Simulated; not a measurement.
# CaTiO3 (Pnma): the host for defect calculations, part 2 of 2

Aim: the runs on the perfect crystal CaTiO3 (Pnma) that a defect calculation needs first.

Plane-wave PAW DFT, PBEsol; relaxation of the host's cell and atoms (the session's first sound run).

So far: Starting point; Host cell relaxation. The relaxed cell has a, b, c = 5.437, 7.592, 5.336 Å (conventional setting).

## Step 3: Dielectric tensors of the host

The response to a uniform electric field gives the electronic dielectric tensor.

This step: plane-wave PAW DFPT, PBEsol; dielectric tensors, Born charges and zone-centre modes of the host.

eps/input.yaml

```yaml
crystal:
  lattice:
    - [5.4371819266, 0.0, 0.0]
    - [0.0, 7.5921038346, 0.0]
    - [0.0, 0.0, 5.3359585426]
  atoms:
    - { symbol: Ca, position: [0.544080771, 0.75, 0.5094496476] }
    - { symbol: Ca, position: [0.455919229, 0.25, 0.4905503524] }
    - { symbol: Ca, position: [0.044080771, 0.75, 0.9905503524] }
    - { symbol: Ca, position: [0.955919229, 0.25, 0.0094496476] }
    - { symbol: Ti, position: [0.5, 0.5, 0.0] }
    - { symbol: Ti, position: [0.5, 0.0, 0.0] }
    - { symbol: Ti, position: [0.0, 0.5, 0.5] }
    - { symbol: Ti, position: [0.0, 0.0, 0.5] }
    - { symbol: O, position: [0.4800102032, 0.75, 0.0790608306] }
    - { symbol: O, position: [0.5199897968, 0.25, 0.9209391694] }
    - { symbol: O, position: [0.9800102032, 0.75, 0.4209391694] }
    - { symbol: O, position: [0.0199897968, 0.25, 0.5790608306] }
    - { symbol: O, position: [0.7906853669, 0.958426136, 0.7912855784] }
    - { symbol: O, position: [0.2093146331, 0.458426136, 0.2087144216] }
    - { symbol: O, position: [0.2093146331, 0.041573864, 0.2087144216] }
    - { symbol: O, position: [0.7906853669, 0.541573864, 0.7912855784] }
    - { symbol: O, position: [0.2906853669, 0.958426136, 0.7087144216] }
    - { symbol: O, position: [0.7093146331, 0.458426136, 0.2912855784] }
    - { symbol: O, position: [0.7093146331, 0.041573864, 0.2912855784] }
    - { symbol: O, position: [0.2906853669, 0.541573864, 0.7087144216] }
basis:
  ecutwfc: 420
hamiltonian:
  xc: pbesol
kpoints:
  mp_grid: { grid: [5, 3, 5] }
scf:
  occupations: { method: fixed }
  max_iter: 100
phonons:
  method: dfpt
  dielectric: true
  rigid_motions: translations
```

Command:

```
dft run input.yaml --threads 4 --pin off --max-ram 6594MiB --backend cpu --events-out ev --progress --plain --runs-dir out
```

Numbers of over 12 decimals in the logs are rounded to 6 here.

What it wrote:

```text
[...]
Crystal: 20 atoms, lattice volume = 220.266 Å³
Basis set: ecut = 420 eV, 4267 PW (Γ), exchange–correlation on 80×108×72 points (8 copies of the dense FFT grid, shifted against one another)
Bands: 100, of which v1, the nominal top of the filled ones, is band 80 counted from 1 (79 counted from 0)
Symmetry: 8 space group operations
k-points: 38 of 75 (irreducible under 1 space group operation, time reversal used)
[...]
SCF iter   1: F=—  HF=-23835.126752 eV  |F-HF|=—  |Δ(HF+E_count)|=         —  Δρ=1.75e-2  dr2=5.72e-1  ethr=1.77e-3  ⟨swp⟩=4.2  Hψ=13304  notcnv=0  defer=620
[...]
SCF iter  10: F=-23834.995426 eV  HF=-23834.995426 eV  |F-HF|=2.18e-11  |Δ(HF+E_count)|=  4.15e-10  Δρ=1.87e-7  dr2=8.43e-11  ethr=1.00e-12  ⟨swp⟩=16.0  Hψ=25220  notcnv=0
SCF 1 converged in 10 iterations: F = -23834.995426 eV  dr2 = 8.43e-11
[...]
NSCF: frozen V_eff on 7 k-points
[...]
DFPT response loops at q = (0, 0, 0) (fractional): preconditioner auto → Resta (q_TF=auto, 2.587 Å⁻¹)  ε∞=5.0 (no band partly filled); β = 1.00, the filter's whole step (`scf.mixing.beta` (0.50) is not read by the response loops at its default; [...]
DFPT response loops at Γ: preconditioner auto → Resta (q_TF=auto, 2.587 Å⁻¹)  ε∞=5.0 (no band partly filled); β = 1.00, the filter's whole step (`scf.mixing.beta` (0.50) is not read by the response loops at its default; [...]
── the response to a field inside a basis, on 8×6×8 k-points: an SCF that follows is theirs, and a resumed run solves both again ──
Bands: 81, of which v1, the nominal top of the filled ones, is band 80 counted from 1 (79 counted from 0)
k-points: 48 of 384
[...]
Eigensolver: Dense (48 Hₖ)
SCF iter   1: F=—  HF=-23834.494383 eV  |F-HF|=—  |Δ(HF+E_count)|=         —  Δρ=5.21e-4  dr2=2.18e-4  ethr=1.00e-1
[...]
SCF iter   5: F=-23834.494446 eV  HF=-23834.494446 eV  |F-HF|=4.94e-8  |Δ(HF+E_count)|=   6.42e-7  Δρ=7.17e-6  dr2=8.91e-8  ethr=3.32e-10
SCF 1 converged in 5 iterations: F = -23834.494446 eV  dr2 = 8.91e-8
[...]
SCF converged after 10 iterations
Free energy (F): -23834.995426 eV
[...]
Internal energy: -23834.995426 eV  (E = F + TS)
E sigma→0 (E₀):  -23834.995426 eV
Fermi energy:    9.075579 eV
[...]
--- Band table (eV; the first three rows and the last of 38) ---
[...]
[... further k-points left out ...]
--- Phonons (Γ-DFPT): 12 representative perturbations + reference (Σ response iterations 85) ---
  k mesh reduced under 1 symmetry operation, with k and −k counted as one. Each operation leaves every solved perturbation unchanged. A smaller set is not considered because the run solves the response to a homogeneous field
  ASR residual: 9.251e-5 → 0.000e0 eV/Å²; symmetrization residual: 4.641e-6 eV/Å²
  ASR residual per site (eV/Å²): 7.09e-5 7.09e-5 7.09e-5 7.09e-5 3.14e-5 3.14e-5 3.14e-5 3.14e-5 7.18e-5 7.18e-5 7.18e-5 7.18e-5 9.25e-5 9.25e-5 9.25e-5 9.25e-5 9.25e-5 9.25e-5 9.25e-5 9.25e-5
  Γ frequencies (cm⁻¹): 0.00 0.00 0.00 21.63 55.76 59.81 85.60 105.21 114.29 139.89 148.97 157.37 162.24 168.64 174.20 183.59 187.46 194.19 197.22 197.90 212.45 221.17 223.98 233.82 248.42 252.66 257.53 275.01 282.32 293.02 301.29 317.05 332.95 341.78 343.16 [...]
  ε∞ (high-frequency dielectric tensor):
        6.343346     0.000000     0.000000
        0.000000     6.280625     0.000000
        0.000000     0.000000     6.243030
  ε⁰ (static dielectric tensor: ions relaxed, cell fixed):
      800.257598    -0.000000    -0.000000
       -0.000000   424.757197     0.000000
       -0.000000     0.000000  4944.513664
  ε⁰ − ε∞ (ionic part):
      793.914252    -0.000000    -0.000000
       -0.000000   418.476572     0.000000
       -0.000000     0.000000  4938.270634
  softest optical mode at Γ: 21.63 cm⁻¹; the repairs (sum rule, projections) moved no ω² at Γ by more than (2.54 cm⁻¹)²
  Born effective charges Z* (e; rows j = field, columns β = displacement):
    site 0:
         2.42386    0.00000   -0.17856
         0.00000    2.40564   -0.00000
        -0.14998   -0.00000    2.47420
    site 1:
         2.42386    0.00000   -0.17856
         0.00000    2.40564   -0.00000
        -0.14998   -0.00000    2.47420
    site 2:
         2.42386    0.00000    0.17856
         0.00000    2.40564   -0.00000
         0.14998   -0.00000    2.47420
    site 3:
         2.42386    0.00000    0.17856
         0.00000    2.40564   -0.00000
         0.14998   -0.00000    2.47420
    site 4:
         7.02120   -0.06573    0.49765
        -0.21522    7.00435    0.71137
        -0.64138   -0.87727    6.90103
    site 5:
         7.02120    0.06573    0.49765
         0.21522    7.00435   -0.71137
        -0.64138    0.87727    6.90103
    site 6:
         7.02120   -0.06573   -0.49765
        -0.21522    7.00435   -0.71137
         0.64138    0.87727    6.90103
    site 7:
         7.02120    0.06573   -0.49765
         0.21522    7.00435    0.71137
         0.64138   -0.87727    6.90103
    site 8:
        -1.86920   -0.00000   -0.15909
        -0.00000   -5.49038   -0.00000
         0.02765   -0.00000   -2.07498
    site 9:
        -1.86920   -0.00000   -0.15909
        -0.00000   -5.49038   -0.00000
         0.02765   -0.00000   -2.07498
    site 10:
        -1.86920    0.00000    0.15909
        -0.00000   -5.49038   -0.00000
        -0.02765   -0.00000   -2.07498
    site 11:
        -1.86920   -0.00000    0.15909
         0.00000   -5.49038   -0.00000
        -0.02765   -0.00000   -2.07498
    site 12:
        -3.78793    0.07020    1.76706
         0.09348   -1.95980   -0.00222
         1.71405    0.00008   -3.65013
    site 13:
        -3.78793   -0.07020    1.76706
        -0.09348   -1.95980    0.00222
         1.71405   -0.00008   -3.65013
    site 14:
        -3.78793    0.07020    1.76706
         0.09348   -1.95980   -0.00222
         1.71405    0.00008   -3.65013
    site 15:
        -3.78793   -0.07020    1.76706
        -0.09348   -1.95980    0.00222
         1.71405   -0.00008   -3.65013
    site 16:
        -3.78793    0.07020   -1.76706
         0.09348   -1.95980    0.00222
        -1.71405   -0.00008   -3.65013
    site 17:
        -3.78793   -0.07020   -1.76706
        -0.09348   -1.95980   -0.00222
        -1.71405    0.00008   -3.65013
    site 18:
        -3.78793    0.07020   -1.76706
         0.09348   -1.95980    0.00222
        -1.71405   -0.00008   -3.65013
    site 19:
        -3.78793   -0.07020   -1.76706
        -0.09348   -1.95980   -0.00222
        -1.71405    0.00008   -3.65013
  Z* charge neutrality: 1.363e-2 e pre-enforcement
  solved inside a basis spanned on kpoints, on 8×6×8 k-points, taken by the longest dipole's decay: ε∞ is read to err by 2.7e-2, Z* by 8.3e-2 e (field_mesh: kpoints solves on kpoints); Z* is corrected for what the basis lacks
  optical modes at Γ without the LO–TO term, one row a degenerate level:
      ω (cm⁻¹)  modes    IR ((D/Å)²/amu)
         21.63      1           238.1970
         55.76      1           251.6819
         59.81      1           104.3710
         85.60      1             0.0000
        105.21      1           147.7026
        114.29      1             0.0000
        139.89      1             0.0000
        148.97      1             0.0000
        157.37      1             9.4316
        162.24      1            12.5408
        168.64      1             0.0000
        174.20      1            10.3557
        183.59      1             0.0000
        187.46      1             0.0000
        194.19      1             0.0000
        197.22      1             0.0000
        197.90      1             0.0000
        212.45      1            13.5025
        221.17      1            10.1523
        223.98      1             0.0000
        233.82      1             0.0000
        248.42      1             0.0000
        252.66      1             7.9272
        257.53      1             2.7592
        275.01      1             0.0044
        282.32      1             0.0000
        293.02      1             0.0000
        301.29      1            14.5750
        317.05      1             9.7741
        332.95      1             0.0000
        341.78      1             0.0000
        343.16      1             0.4868
        352.47      1             0.0000
        360.78      1             0.0000
        367.16      1             1.9402
        422.17      1            11.6028
        422.53      1             0.0000
        430.30      1            14.7150
        444.95      1             0.0000
        445.97      1             0.0000
        450.06      1             0.0000
        454.33      1             0.0000
        474.58      1             0.1971
        481.94      1             0.0000
        482.77      1             2.8251
        484.25      1             0.0326
        489.12      1             0.0000
        495.52      1             0.0000
        495.98      1             0.0000
        510.03      1            35.7788
        511.22      1             0.0000
        516.17      1            45.1014
        526.79      1            33.0745
        550.14      1             0.2301
        736.20      1             0.0000
        763.95      1             0.0000
        798.30      1             0.0000
  optical modes at Γ + LO–TO along q̂ = [1.0000, 0.0000, 0.0000]:
      ω (cm⁻¹)  modes    IR ((D/Å)²/amu)
         21.63      1           238.1970
         59.81      1           104.3710
         85.60      1             0.0000
        105.21      1           147.7026
        114.29      1             0.0000
        139.89      1             0.0000
        148.97      1             0.0000
        157.37      1             9.4316
        158.30      1             0.0511
        168.64      1             0.0000
        174.20      1            10.3557
        183.59      1             0.0000
        187.46      1             0.0000
        194.19      1             0.0000
        197.22      1             0.0000
        197.90      1             0.0000
        212.45      1            13.5025
        216.57      1             0.1604
        223.98      1             0.0000
        233.82      1             0.0000
        248.42      1             0.0000
        252.66      1             7.9272
        256.00      1             0.0929
        275.01      1             0.0044
        282.32      1             0.0000
        292.50      1             0.7257
        293.02      1             0.0000
        317.05      1             9.7741
        332.95      1             0.0000
        341.78      1             0.0000
        342.83      1             0.0449
        352.47      1             0.0000
        360.78      1             0.0000
        367.16      1             1.9402
        422.17      1            11.6028
        422.53      1             0.0000
        430.30      1            14.7150
        444.95      1             0.0000
        445.97      1             0.0000
        450.06      1             0.0000
        454.33      1             0.0000
        458.29      1            15.6295
        474.58      1             0.1971
        481.94      1             0.0000
        484.25      1             0.0326
        486.19      1             1.3147
        489.12      1             0.0000
        495.52      1             0.0000
        495.98      1             0.0000
        511.22      1             0.0000
        516.17      1            45.1014
        526.79      1            33.0745
        549.98      1             0.0640
        736.20      1             0.0000
        751.60      1           312.9467
        763.95      1             0.0000
        798.30      1             0.0000
  optical modes at Γ + LO–TO along q̂ = [0.0000, 1.0000, 0.0000]:
      ω (cm⁻¹)  modes    IR ((D/Å)²/amu)
         21.63      1           238.1970
         55.76      1           251.6819
         81.25      1             0.0223
         85.60      1             0.0000
        114.29      1             0.0000
        139.89      1             0.0000
        148.97      1             0.0000
        157.37      1             9.4316
        162.24      1            12.5408
        168.64      1             0.0000
        171.47      1             0.0345
        183.59      1             0.0000
        187.46      1             0.0000
        194.19      1             0.0000
        197.22      1             0.0000
        197.90      1             0.0000
        212.45      1            13.5025
        221.17      1            10.1523
        223.98      1             0.0000
        233.82      1             0.0000
        248.42      1             0.0000
        248.76      1             0.1935
        257.53      1             2.7592
        275.01      1             0.0044
        282.32      1             0.0000
        293.02      1             0.0000
        301.29      1            14.5750
        317.05      1             9.7741
        332.95      1             0.0000
        341.78      1             0.0000
        343.16      1             0.4868
        352.47      1             0.0000
        360.78      1             0.0000
        367.16      1             1.9402
        402.46      1             6.9948
        422.53      1             0.0000
        430.30      1            14.7150
        444.95      1             0.0000
        445.97      1             0.0000
        450.06      1             0.0000
        454.33      1             0.0000
        466.66      1            11.5645
        475.37      1             1.0868
        481.94      1             0.0000
        482.77      1             2.8251
        484.25      1             0.0326
        489.12      1             0.0000
        495.52      1             0.0000
        495.98      1             0.0000
        510.03      1            35.7788
        511.22      1             0.0000
        526.79      1            33.0745
        550.14      1             0.2301
        736.20      1             0.0000
        761.35      1           307.3613
        763.95      1             0.0000
        798.30      1             0.0000
  optical modes at Γ + LO–TO along q̂ = [0.0000, 0.0000, 1.0000]:
      ω (cm⁻¹)  modes    IR ((D/Å)²/amu)
         55.76      1           251.6819
         59.81      1           104.3710
         85.60      1             0.0000
        105.21      1           147.7026
        114.29      1             0.0000
        139.89      1             0.0000
        148.97      1             0.0000
        153.85      1             0.0497
        162.24      1            12.5408
        168.64      1             0.0000
        174.20      1            10.3557
        183.59      1             0.0000
        187.46      1             0.0000
        194.19      1             0.0000
        197.22      1             0.0000
        197.90      1             0.0000
        206.15      1             0.1969
        221.17      1            10.1523
        223.98      1             0.0000
        233.82      1             0.0000
        248.42      1             0.0000
        252.66      1             7.9272
        257.53      1             2.7592
        275.01      1             0.0003
        282.32      1             0.0000
        293.02      1             0.0000
        301.29      1            14.5750
        308.72      1             1.0455
        332.95      1             0.0000
        341.78      1             0.0000
        343.16      1             0.4868
        352.47      1             0.0000
        360.78      1             0.0000
        364.91      1             0.5563
        409.80      1             6.2823
        422.17      1            11.6028
        422.53      1             0.0000
        444.95      1             0.0000
        445.97      1             0.0000
        450.06      1             0.0000
        454.33      1             0.0000
        474.58      1             0.1971
        481.94      1             0.0000
        482.77      1             2.8251
        483.96      1             0.8957
        488.23      1            12.0703
        489.12      1             0.0000
        495.52      1             0.0000
        495.98      1             0.0000
        510.03      1            35.7788
        511.22      1             0.0000
        516.17      1            45.1014
        550.14      1             0.2301
        736.20      1             0.0000
        751.70      1           299.5748
        763.95      1             0.0000
        798.30      1             0.0000
```

Run time: 16 min. Hardware: 4 threads of Arm Neoverse V2, shared host; peak memory 4.2 GiB.

In the SCF lines HF is the Harris–Foulkes energy and dr2 the Hartree energy of the density residual, in eV; the loop may stop once dr2 is under the threshold and the program's other checks hold. Hψ counts applications of the Hamiltonian.

Electronic dielectric tensor:

```
6.34 0.00 0.00
0.00 6.28 0.00
0.00 0.00 6.24
```

Static dielectric tensor:

```
 800    0    0
   0  425    0
   0    0 4945
```

The principal values of the electronic dielectric tensor are 6.24, 6.28 and 6.34. The principal values of the static dielectric tensor are 425, 800 and 4945.

## Step 4: Summary of results

```
primitive cell vectors, lengths                : 5.437, 7.592, 5.336 Å
electronic dielectric constant                 : principal values (6.24, 6.28, 6.34)
static dielectric constant                     : principal values (424.76, 800.26, 4944.51)
gap on the k-mesh of the response run (PBEsol) : 2.43 eV
```

**Reading.** From the first step to the last the energy fell by 0.039 eV, across changes of basis, and the largest move was 0.014 Å (O10 and 3 other atoms alike). The k-mesh can miss the band edges, so this gap is an upper bound at this level. All at zero temperature.

[Logs are printed without paths, hosts, clocks, repeated set-up lines and the standing remarks that a program may print on its own settings, such as how far it seeks lower states.]

[Hosts, paths, dates, database ids (printed as entryN), source tags and the programs' standing remarks are cut or masked in the printed files.]

[Runs of the host that timed out are not shown.]

[For some hosts the program warned that the k-mesh of the response run may be too coarse for force constants and the static dielectric constant; such warnings are not always shown.]
